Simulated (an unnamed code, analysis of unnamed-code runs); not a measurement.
# V_Cl in SrCl2 (Fm-3m), charge +1, part 2 of 2

Wanted: the geometry of V_Cl at charge +1 in SrCl2 (Fm-3m), and the states that it brings. We take a cell of 135 host atoms with 1 Cl taken out.

unnamed code; plane-wave PAW DFT, LDA; relaxation and single points of a defect supercell at fixed charge in a uniform background.

So far: The structure; Relaxing the atoms, LDA.

### 3. Levels and charges at this geometry

Level of this step: plane-wave PAW DFT, LDA; single point of a charged defect supercell on the structure relaxed with LDA (unnamed code).

This run also reports how far each state near the gap is spread.

qp1.point/input.yaml reads:

```yaml
crystal:
  checkpoint: "../qp1.relax_smeared.run"
  host: checkpoint
total_charge: 1
basis:
  ecutwfc: 420
  xc_grid: 2
hamiltonian:
  xc: lda
kpoints:
  mp_grid: { grid: [1, 1, 1] }
scf:
  occupations: { method: fermi_dirac, width: 0.01 }
  max_iter: 80
output:
  forces: true
  eigenvalues: true
  charged_corrections:
    epsilon: 3.02
    static_epsilon: 7.8
    defect_position: [0.25, 0.583333, 0.55]
  eigenstates: { localisation: true }
  populations: true
  band_densities: [{ bands: [v1, v1] }, { bands: [c1, c1] }]
  write_density: true
  write_potential: true
  volumetric_format: npy
checkpoint:
  write: "../qp1.point.run"
  compress: false
  write_wavefunctions: false
  write_every: 100000
```

The run is started by

```console
dft run input.yaml --threads 4 --pin off --max-ram 15073MiB --backend cpu --events-out ev --progress --plain --runs-dir out
```

Numbers of over 12 decimals in the logs are rounded to 6 here.

Output:

```text
[...]
crystal.checkpoint: the structure is that of <dir>, a `relax` run, at its step 5: its result, under lda at a charge of 1 e; 134 atoms read, 0 with a starting moment; no density is read with it (checkpoint.read); crystal.structure_sha256 for this input is
[...]
Crystal: 134 atoms, lattice volume = 3540.354 Å³
Basis set: ecut = 420 eV, 69141 PW (Γ), exchange–correlation on 200×200×324 points (8 copies of the dense FFT grid, shifted against one another)
Bands: 670, of which v1, the nominal top of the filled ones, is band 536 counted from 1 (535 counted from 0)
Symmetry: 1 space group operations
[...]
k-points: 1
[...]
SCF iter   1: F=—  HF=-248264.149619 eV  |F-HF|=—  |Δ(HF+E_count)|=         —  Δρ=6.22e-3  dr2=1.30e0  ethr=1.77e-3  ⟨swp⟩=11.0  Hψ=3744  notcnv=0  defer=105
[...]
SCF iter   8: F=-248263.741159 eV  HF=-248263.741159 eV  |F-HF|=7.19e-9  |Δ(HF+E_count)|=   5.25e-8  Δρ=7.32e-7  dr2=2.33e-8  ethr=9.33e-12  ⟨swp⟩=20.0  Hψ=6783  notcnv=0
SCF 1 converged in 8 iterations: F = -248263.741159 eV  dr2 = 2.33e-8
[...]
SCF converged after 8 iterations
Free energy (F): -248263.741159 eV
[...]
Internal energy: -248263.741159 eV  (E = F + TS)
E sigma→0 (E₀):  -248263.741159 eV
Fermi energy:    5.926812 eV
[...]
--- Forces (eV/Å), atoms counted from 1 ---
  atom   1  Sr     0.00031425    -0.00009510     0.00123314
  atom   2  Cl    -0.00054179    -0.00128927     0.00078166
  [... 23 atoms left out ...]
  atom  26  Cl     0.00048125     0.00078924    -0.00094418
  [... 11 atoms left out ...]
  atom  38  Cl    -0.00075669    -0.00057030     0.00026254
  atom  39  Sr    -0.00190555    -0.00298100     0.00169381
  [... 1 atom left out ...]
  atom  41  Cl     0.00184646     0.00122521    -0.00081766
  [... 26 atoms left out ...]
  atom  68  Cl    -0.00094139    -0.00016107    -0.00007651
  atom  69  Sr    -0.00260545    -0.00211616     0.00231676
  [... 1 atom left out ...]
  atom  71  Cl    -0.00046935     0.00154624    -0.00088706
  [... 9 atoms left out ...]
  atom  81  Sr     0.00198435     0.00117697    -0.00259399
  [... 1 atom left out ...]
  atom  83  Cl     0.00019485     0.00057627     0.00025014
  atom  84  Sr    -0.00229296    -0.00254606     0.00338006
  [... 50 atoms left out ...]
  max |Σ_I F_I| component: 9.55e-6 eV/Å
--- Charged-cell corrections in eV (Makov–Payne, q = +1.000 e, ε = 3.020 of the electrons, 7.800 with the ions) ---
[...]
E_corr1          = +0.424322  (monopole, q²α_M/2εL)
  F Makov-Payne    = n/a  (the rows are of the electrons' constant alone; dft place-levels tells what screens the charge)
[...]
--- Band table (eV) ---
[...]
--- Löwdin populations: 134 sites ---
  site symbol       q [e]
     0     Sr      8.3702
     1     Cl      7.7004
  [... 23 atoms left out ...]
    25     Cl      7.7052
  [... 11 atoms left out ...]
    37     Cl      7.7058
    38     Sr      8.3599
  [... 1 atom left out ...]
    40     Cl      7.7052
  [... 26 atoms left out ...]
    67     Cl      7.7059
    68     Sr      8.3599
  [... 1 atom left out ...]
    70     Cl      7.7052
  [... 9 atoms left out ...]
    80     Sr      8.3603
  [... 1 atom left out ...]
    82     Cl      7.7058
    83     Sr      8.3599
  [... 50 atoms left out ...]
  spilling = 0.009333 (of n_electrons = 1072.000000)
--- Band densities, each state counted as filled ---
  window                                       electrons  max residual (eV)  cut levels
  bands: [v1, v1]                               2.000000             1.3e-9           0
  bands: [c1, c1]                               2.000000             1.7e-4           0
```

Elapsed: 2 min, on 4 threads of Arm Neoverse V2, shared host; peak memory 5.1 GiB.

States next to the filling edge at the first k-point, on the run's own zero (eigenstates.tsv). The participation number counts the atoms that a state is spread over, of 134; bands count from 0.

| spin | band | energy (eV) | occupation | participation | largest share on | share |
| --- | --- | --- | --- | --- | --- | --- |
| both | 530 | 3.362 | 2.00 | 39.8 | Cl32 | 0.05 |
| both | 531 | 3.364 | 2.00 | 56.2 | Cl46 | 0.03 |
| both | 532 | 3.375 | 2.00 | 56.2 | Cl77 | 0.05 |
| both | 533 | 3.386 | 2.00 | 70.9 | Cl77 | 0.03 |
| both | 534 | 3.387 | 2.00 | 55.1 | Cl91 | 0.04 |
| both | 535 | 3.398 | 2.00 | 60.4 | Cl103 | 0.04 |
| both | 536 | 8.449 | 0.00 | 33.2 | Cl41 | 0.06 |
| both | 537 | 8.937 | 0.00 | 83.1 | Sr99 | 0.04 |
| both | 538 | 8.945 | 0.00 | 94.1 | Sr54 | 0.03 |
| both | 539 | 8.947 | 0.00 | 92.7 | Sr24 | 0.03 |
| both | 540 | 8.964 | 0.00 | 98.2 | Sr51 | 0.02 |

Under LDA at the zone centre alone, the highest filled state is spread over 60 of 134 atoms, and the lowest empty one, 5.05 eV above it, is spread over 33 of 134 atoms.

Valence electrons by atom (Löwdin), nearest atoms first, with the excess over far atoms of the same element, which can also hold differences between inequivalent host sites (the log counts sites from 0):

| atom | distance from the centre (Å) | electrons | excess |
| --- | --- | --- | --- |
| Cl68 | 3.12 | 7.706 | 0.005 |
| Cl38 | 3.12 | 7.706 | 0.005 |
| Cl83 | 3.13 | 7.706 | 0.005 |
| Cl26 | 3.13 | 7.705 | 0.005 |
| Cl71 | 3.13 | 7.705 | 0.005 |
| Cl41 | 3.13 | 7.705 | 0.005 |
| Sr69 | 3.16 | 8.360 | -0.010 |
| Sr39 | 3.16 | 8.360 | -0.010 |

Smooth density of the highest filled band in the ac plane at fractional y = 0.583, through the centre, with atoms of Cl within 0.45 Å of it.

Values in units of 1e-2 Å⁻³, 13 rows by 16 columns, each cell a mean:
```
0.1 0.0 0.0 0.1 0.1 0.0 0.0 0.0 0.2 0.1 0.1 0.0 0.0 0.2 1.3 0.8
0.0 0.0 0.0 0.0 0.0 0.0 0.0 0.0 0.0 0.0 0.0 0.0 0.0 0.0 0.2 0.2
0.0 0.0 0.0 0.0 0.0 0.0 0.0 0.0 0.1 0.4 0.1 0.0 0.0 0.0 0.0 0.0
0.0 0.0 0.0 0.0 0.0 0.0 0.0 0.0 0.2 0.6 0.2 0.0 0.0 0.0 0.1 0.1
0.0 0.0 0.0 0.0 0.0 0.0 0.0 0.0 0.0 0.0 0.0 0.0 0.0 0.0 0.0 0.0
0.0 0.0 0.0 0.0 0.0 0.0 0.0 0.0 0.1 0.5 0.1 0.0 0.0 0.1 0.1 0.1
0.0 0.0 0.0 0.0 0.0 0.0 0.0 0.0 0.0 0.2 0.1 0.0 0.0 0.0 0.0 0.1
0.0 0.0 0.0 0.0 0.0 0.0 0.0 0.0 0.1 0.1 0.0 0.0 0.0 0.1 0.2 0.0
0.0 0.0 0.0 0.1 0.1 0.1 0.0 0.0 0.1 0.7 0.2 0.0 0.0 0.0 0.5 0.3
0.0 0.0 0.0 0.0 0.0 0.0 0.0 0.0 0.0 0.1 0.1 0.0 0.0 0.0 0.0 0.1
0.0 0.0 0.1 0.3 0.1 0.0 0.0 0.0 0.2 0.4 0.0 0.0 0.0 0.2 1.1 0.5
0.0 0.0 0.0 0.1 0.2 0.1 0.0 0.0 0.0 0.4 0.2 0.0 0.0 0.1 0.9 0.7
0.0 0.0 0.0 0.0 0.0 0.0 0.0 0.0 0.0 0.0 0.0 0.0 0.0 0.0 0.1 0.0
```
Columns run along a (14.4 Å), rows up along c (24.0 Å). Atoms in or near the plane, at fractional coordinates: Cl at (0.25, 0.15), Cl at (0.25, 0.35), Cl at (0.25, 0.75), Cl at (0.25, 0.95), Cl at (0.58, 0.15), Cl at (0.58, 0.35), Cl at (0.58, 0.55), Cl at (0.58, 0.75), Cl at (0.58, 0.95), Cl at (0.92, 0.15), Cl at (0.92, 0.35), Cl at (0.91, 0.55), Cl at (0.91, 0.75), Cl at (0.92, 0.95).

Smooth density of the lowest empty band in the ac plane at fractional y = 0.583, through the centre, with atoms of Cl within 0.45 Å of it.

Values in units of 1e-2 Å⁻³, 13 rows by 16 columns, each cell a mean:
```
0.0 0.0 0.0 0.0 0.0 0.0 0.0 0.0 0.0 0.0 0.0 0.0 0.0 0.0 0.0 0.0
0.0 0.0 0.0 0.0 0.0 0.0 0.0 0.0 0.0 0.0 0.0 0.0 0.0 0.0 0.0 0.0
0.0 0.0 0.0 0.0 0.0 0.0 0.0 0.0 0.0 0.0 0.0 0.0 0.0 0.0 0.0 0.0
0.0 0.1 0.1 0.1 0.1 0.0 0.0 0.0 0.0 0.1 0.0 0.0 0.0 0.0 0.1 0.1
0.1 0.5 0.8 0.8 0.5 0.1 0.1 0.1 0.0 0.0 0.0 0.0 0.0 0.1 0.1 0.0
0.1 0.8 2.1 2.6 2.6 1.6 0.4 0.0 0.1 0.1 0.0 0.0 0.0 0.0 0.1 0.0
0.0 0.2 0.5 1.3 2.1 1.9 0.9 0.3 0.1 0.0 0.0 0.0 0.1 0.0 0.0 0.0
0.0 0.0 0.1 0.1 0.2 0.3 0.2 0.1 0.1 0.0 0.0 0.0 0.1 0.0 0.0 0.0
0.0 0.1 0.0 0.1 0.1 0.0 0.0 0.0 0.1 0.1 0.0 0.0 0.1 0.0 0.1 0.0
0.0 0.0 0.0 0.0 0.0 0.0 0.0 0.0 0.0 0.0 0.0 0.0 0.0 0.0 0.0 0.0
0.0 0.0 0.0 0.0 0.0 0.0 0.0 0.0 0.0 0.0 0.0 0.0 0.0 0.0 0.0 0.0
0.0 0.0 0.0 0.0 0.0 0.0 0.0 0.0 0.0 0.0 0.0 0.0 0.0 0.0 0.0 0.0
0.0 0.0 0.0 0.0 0.0 0.0 0.0 0.0 0.0 0.0 0.0 0.0 0.0 0.0 0.0 0.0
```
Columns run along a (14.4 Å), rows up along c (24.0 Å). Atoms in or near the plane, at fractional coordinates: Cl at (0.25, 0.15), Cl at (0.25, 0.35), Cl at (0.25, 0.75), Cl at (0.25, 0.95), Cl at (0.58, 0.15), Cl at (0.58, 0.35), Cl at (0.58, 0.55), Cl at (0.58, 0.75), Cl at (0.58, 0.95), Cl at (0.92, 0.15), Cl at (0.92, 0.35), Cl at (0.91, 0.55), Cl at (0.91, 0.75), Cl at (0.92, 0.95).

Electrostatic potential energy in the ac plane at fractional y = 0.583, through the centre, with atoms of Cl within 0.45 Å of it. With pseudopotentials it is smooth inside the atoms' cores, unlike the true potential.

Ten even steps from '0' (-42 eV) to '9' (10 eV), each cell a mean:
```
98889998423589888899973236898888998623479
99999999731138999999996211589999999842016
99999999999889999999999998899999999999989
88899999999988888999999998878899999999988
76788999989988777899999999877778999989998
99889998401369998999962024899989998411268
99999999863247999999997432589999999963237
99999999999999999999999999999999999999999
78899999999988778999999998877889999999887
87889999999998877889987789887778999878898
99999999999999999999972002699999998500148
99999999999999999999999644689999999985447
99999999999999999999999999999999999999999
77789999999988888999999998877789999999987
87788998767898877899986678987778999756798
99999998500048999999973001599999999610027
99999999986568999999999865689999999997668
89999999999998999999999999999999999999998
77789999999987778899999999877788999999988
88888998545788888899974457988888998644689
99999999610038999999984100589999999730016
99999999998789999999999987899999999998878
88999999999988889999999999888999999999988
76789999999987667899999999876778999999988
```
Columns run along a (14.4 Å; values clipped at the 3rd and 97th percentile), rows up along c (24.0 Å). Atoms in or near the plane, at fractional coordinates: Cl at (0.25, 0.15), Cl at (0.25, 0.35), Cl at (0.25, 0.75), Cl at (0.25, 0.95), Cl at (0.58, 0.15), Cl at (0.58, 0.35), Cl at (0.58, 0.55), Cl at (0.58, 0.75), Cl at (0.58, 0.95), Cl at (0.92, 0.15), Cl at (0.92, 0.35), Cl at (0.91, 0.55), Cl at (0.91, 0.75), Cl at (0.92, 0.95).

From the caveats of place-levels on the LDA run of this state at the zone centre alone, each cut to its opening words:

- charge +1: it parts from the run at its places by a charge that spreads by about 3 Å along one vector (2 Å or more is wide), by its potential at epsilon 3.02, taken for [...]
- charge +1: its only k-point is the zone centre, where a defect's energies can be off by tenths of an eV or more
- charge +1: its displacements don't fall off away from the defect: farther atoms stand 0.021 Å off the host's places

### 4. What came out

```yaml
charge: +1
total_moment: none, the run has no spin polarisation
energy_gained_in_the_first_finished_relaxation_of_this_state_as_set_up: 1.70 eV, from the randomly displaced start
largest_displacement_from_the_ideal_sites: 0.28 Å
atoms_nearest_to_the_centre: Cl 3.12, Cl 3.12, Cl 3.13, Cl 3.13, Cl 3.13, Cl 3.13, Sr 3.16, Sr 3.16, Sr 3.16, Sr 3.19 Å
highest_filled_state_at_the_first_k_point: spread over 60 of 134 atoms
lowest_empty_state_at_the_first_k_point: 5.05 eV above it, spread over 33 of 134 atoms
```

What this shows: At charge +1 the cell relaxes by 1.70 eV from its start (a figure that depends in part on that start) in its first finished relaxation; after the last one (LDA) atoms stand up to 0.28 Å from the ideal sites; at the first k-point the highest filled state is spread over 60 of 134 atoms and the lowest empty one lies 5.05 eV above it. place-levels (LDA) holds charge +1 at 0 μB, and puts (+1/0) at 4.36 eV above the valence top, with a gap of 5.10 eV. The energy fell by 1.704 eV from the randomly displaced start; against the sites as typed, Cl68 ends farthest off, by 0.28 Å, once the mean shift is taken out. Against a neutral run at the same places, place-levels reads the difference in charge as wide (3.02 Å where it is widest against the cell, wide from 2.04 Å); the carrier so read can be that of either run. What this leaves open: LDA makes the gap too small and tends to spread out bound carriers.

[Logs are printed without paths, hosts, clocks, repeated set-up lines and the standing remarks that a program may print on its own settings, such as how far it seeks lower states.]

[Hosts, paths, dates, database ids (printed as entryN), source tags and the programs' standing remarks are cut or masked in the printed files.]

[A defect's name tells the site on which it was built; relaxed atoms can leave that site.]

[For some hosts the program warned that the k-mesh of the response run may be too coarse for force constants and the static dielectric constant; such warnings are not shown here.]
